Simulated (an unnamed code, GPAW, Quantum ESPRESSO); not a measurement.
# HgSe: valence-band photoemission, part 8 of 8

What would valence photoemission of HgSe look like, and what sets its shape? Spin–orbit coupling is left out of the bands throughout.

unnamed code, Quantum ESPRESSO 7.5 and GPAW 26.7.0; DFT, LDA, plane-wave PAW, default files, scalar-relativistic (the session's first sound run).

So far. Step 3 (Quantum ESPRESSO: self-consistent run): The run ends at a pressure of -0.21 GPa. Step 6 (Quantum ESPRESSO: bands): Of the bands kept, 1 crosses the Fermi level on this path.

## (10) Other settings

This step: DFT, LDA, plane-wave PAW, default files, scalar-relativistic; changed: basis.ecutwfc = "18.4 Ry", magnetization = {"spin_polarized": true}, scf.initial_density.chi_scale = 0.1 (unnamed code).

Other settings are tried.

The input, input.yaml:

```yaml
crystal:
  lattice:
    - [0.0, 3.039, 3.039]
    - [3.039, 0.0, 3.039]
    - [3.039, 3.039, 0.0]
  atoms:
    - { symbol: Hg, position: [0.0, 0.0, 0.0], spin: 2.0 }
    - { symbol: Se, position: [0.75, 0.75, 0.75], spin: 1.0 }
kpoints:
  mp_grid: { grid: [8, 8, 8] }
scf:
  occupations: { method: fermi_dirac, width: 0.02 }
  n_extra_bands: 8
  initial_density: { chi_scale: 0.1 }
hamiltonian:
  xc: lda
  pseudopotentials: { kind: paw }
output:
  forces: true
  stress: true
  dos:
    projected: true
    de: 0.05
    e_range: [-30, 12]
    nscf_kmesh: { grid: [14, 14, 14] }
basis:
  ecutwfc: "18.4 Ry"
magnetization:
  spin_polarized: true
```

Started as:

```
> dft run input.yaml --threads 4 --pin off --max-ram 8192MiB --backend cpu --events-out ev --progress --plain --runs-dir out
```

Numbers of over 12 decimals in the logs are rounded to 6 here.

What it wrote:

```text
Warning: basis.ecutwfc = 250.344753 eV is below the records' recommended 420 eV, and the density's cutoff is lower with it unless basis.ecutrho_ratio is high enough to keep the records' density cutoff: compare with a run at a higher cutoff
[...]
Crystal: 2 atoms, lattice volume = 56.133 Å³
Basis set: ecut = 250.344753 eV, 531 PW (Γ)
Bands: 26, of which v1, the nominal top of the filled ones, is band 18 counted from 1 (17 counted from 0)
Symmetry: 24 space group operations
[...]
k-points: 29 of 512 (time reversal used)
[...]
Starting moments: Σ|m| = 3 μB on 2 of 2 sites
[...]
SCF iter   1: F=—  HF=-18904.051985 eV  |F-HF|=—  |Δ(HF+E_count)|=         —  Δρ=1.02e-1 (↑1.02e-1 ↓7.44e-2)  dr2=1.51e0  dr2_m=3.82e0  M=0.005 μB ∫|m|=0.138 μB  β_m=0.30  ethr=3.10e-3  ⟨swp⟩=6.1  Hψ=6361  notcnv=0
[...]
SCF iter   5: F=—  HF=-18904.174941 eV  |F-HF|=—  |Δ(HF+E_count)|=   4.16e-2  Δρ=2.16e-2 (↑2.15e-2 ↓2.16e-2)  dr2=1.05e-4  dr2_m=2.39e-1  M=0.004 μB ∫|m|=0.038 μB  β_m=0.30  ethr=9.68e-7  ⟨swp⟩=2.0  Hψ=2131  notcnv=0  defer=191
[...]
spin-set hold released at iteration 5 (site moments contracting): the magnetisation degrees of freedom join the quasi-Newton model from the next iteration; the mixer history was flushed
SCF iter   6: F=—  HF=-18904.195799 eV  |F-HF|=—  |Δ(HF+E_count)|=   2.09e-2  Δρ=1.53e-2 (↑1.52e-2 ↓1.53e-2)  dr2=4.33e-5  dr2_m=1.19e-1  M=0.004 μB ∫|m|=0.028 μB  β_m=0.65  ethr=2.93e-7  ⟨swp⟩=2.0  Hψ=1985  notcnv=0  defer=191
[...]
SCF iter  13: F=-18904.216804 eV  HF=-18904.216804 eV  |F-HF|=3.64e-12  |Δ(HF+E_count)|=  9.46e-11  Δρ=4.23e-8 (↑4.23e-8 ↓4.11e-8)  dr2=7.85e-14  dr2_m=8.69e-13  M=0.000 μB ∫|m|=0.000 μB  ethr=1.00e-12  ⟨swp⟩=2.0  Hψ=2538  notcnv=0
SCF 1 converged in 13 iterations: F = -18904.216804 eV  dr2 = 7.85e-14
[...]
WARN: the starting moments were not kept: the SCF closed with an absolute magnetisation of 4.9e-7 μB, where they sum to 3 μB in size (2 sites). That is at most 0.1 of that sum. Measured as dr2_m measures the in/out step, that magnetisation stands 3.0e-14 eV from none, at or under the dr2_threshold of 1.0e-7 eV: it is no larger than a step whose dr2_m would equal this threshold. The system may hold no moment; this SCF [...]
NSCF: frozen V_eff on 104 k-points
SCF converged after 13 iterations
Magnetization: 0.0000 μB (18.0000 up, 18.0000 down)
Absolute magnetization: 0.0000 μB (∫|ρ↑−ρ↓|, with the PAW one-centre terms)
[...]
Per-site moments (μB) at R_I (Å): [(-6.47245439689122e-8, 1.085639), (2.0895027030739652e-7, 1.085639)]
Free energy (F): -18904.216804 eV
[...]
Internal energy: -18904.216653 eV  (E = F + TS)
E sigma→0 (E₀):  -18904.216729 eV
Entropy (-TS):   -0.000152 eV (-0.076 meV/atom)
Fermi energy:    8.530858 eV
[...]
--- Stress (GPa, compression-positive) ---
       -0.487936       0.000000      -0.000000
       -0.000000      -0.487936       0.000000
       -0.000000       0.000000      -0.487936
  P = ⅓ Tr σ = -0.4879 GPa (-4.879 kbar)
--- Band table (eV; the first three rows and the last of 58) ---
  k-point 0 ↑: bands = [... 14 lower, 1.9723, 7.3789, 8.5169, 8.5169, 8.5169, 14.0406, 14.0406, 14.0406, ... 4 higher]
  k-point 1 ↑: bands = [... 14 lower, 1.9870, 6.5537, 8.3620, 8.3620, 9.0615, 13.6384, 14.2605, 14.2605, ... 4 higher]
  k-point 2 ↑: bands = [... 14 lower, 2.0128, 5.1861, 8.0171, 8.0171, 9.4845, 13.7752, 14.6617, 14.6617, ... 4 higher]
  k-point 28 ↓: bands = [... 14 lower, 2.5872, 3.1644, 5.7759, 6.0854, 12.0906, 13.5428, 14.5467, 15.8492, ... 4 higher]
```

It took 3.4 s on 4 threads of Arm Neoverse V2, shared host; peak memory 0.32 GiB.

Residual by cycle:

cycle, log10 residual and a bar from the least value:
```
        1        0.2 ##############################
        2       -1.0 ###########################
        3       -1.9 #########################
        4       -3.5 ######################
        5       -4.0 #####################
        6       -4.4 ####################
        8       -5.3 ##################
        9       -5.2 ##################
       10       -7.9 ############
       11       -9.1 #########
       12      -10.9 #####
       13      -13.1
```

The run finished with changed settings (basis.ecutwfc = "18.4 Ry", magnetization = {"spin_polarized": true} and scf.initial_density.chi_scale = 0.1); it serves as a test.

Side by side:

| quantity | this run | sound run | difference |
| --- | --- | --- | --- |
| free energy (eV) | -18904.22 | -18906.06 | 1.84 |
| energy at zero smearing (eV) | -18904.22 | -18906.06 | 1.84 |
| smearing term TS (eV) | 1.516e-4 | 1.510e-4 | 6.3e-7 |
| Fermi energy (eV) | 8.5309 | 8.5795 | -0.0487 |
| magnetization (μB) | 7.072e-8 | 0 | 7.1e-8 |
| absolute magnetization (μB) | 4.832e-7 | 0 | 4.8e-7 |
| pressure (GPa) | -0.48794 | -0.40885 | -0.0791 |
| share of occupied states in no projected shell (of the occupied states in the window) | 0.0117 | 0.0123 | -6.0e-4 |
| DOS at the Fermi level (states/eV/cell) | 0.0137 | 0.0136 | 1.0e-4 |

One result that differs is the pressure, -0.488 GPa against -0.409 GPa.

## (11) Summary of results

```
least gap on the mesh and the path                           : under 0.05 eV or none
strongest listed peak within 13 eV of the zero, at 1486.7 eV : 6.7 eV binding, mostly Hg 5d
strongest listed peak within 13 eV of the zero, at 21.2 eV   : 6.7 eV binding, mostly Hg 5d
Hg 5d centre of the filled part                              : -6.43 eV (9.9 states an atom)
LDA (4.6 s on 4 threads)                                     : no clear gap, highest Al Kα peak within 13 eV at 6.7 eV (Hg 5d)
qe                                                           : no clear gap, highest Al Kα peak within 13 eV at 6.5 eV (Hg 5d)
```

In words: HgSe is without a gap at the base level, and its valence spectrum changes with photon energy as the shells' cross sections do. At 21.2 eV the valence spectrum has its highest listed peaks within 10.8 eV at 1.8 eV (Se 4p) and 6.7 eV (Hg 5d). At 1486.7 eV the valence spectrum has its highest listed peak within 13 eV at 6.7 eV (Hg 5d). The shell named is the one with most of the intensity, cross sections included, not always the one with most states there. At 21.2 eV the area is led by Hg 5d (65 %), at 5950 eV by Hg 5d (82 %). These are Kohn–Sham levels; self-energy shifts and satellites are missing. Semilocal functionals underbind filled localised shells, so the Hg 5d peak should lie deeper in a measurement, and spin–orbit coupling splits d and f lines of heavy atoms. Each run has its own recipe for the spectra (widths, photon energies, in some runs the light), so peak heights and places can differ between runs for that reason too. Spin–orbit coupling is left out, which matters for the heavy atoms here.

[Logs are printed without paths, hosts, clocks, repeated set-up lines and the standing remarks that a program may print on its own settings, such as how far it seeks lower states.]

[Hosts, paths, dates, database ids (printed as entryN), source tags and the programs' standing remarks are cut or masked in the printed files.]

[Maps of the electrostatic potential energy from the unnamed code leave out the sawtooth potential of an applied field or a dipole correction, so their vacuum need not be flat; work functions include it.]

[Peak lists hold at most the 14 tallest peaks of each spectrum; further lines can be left out.]
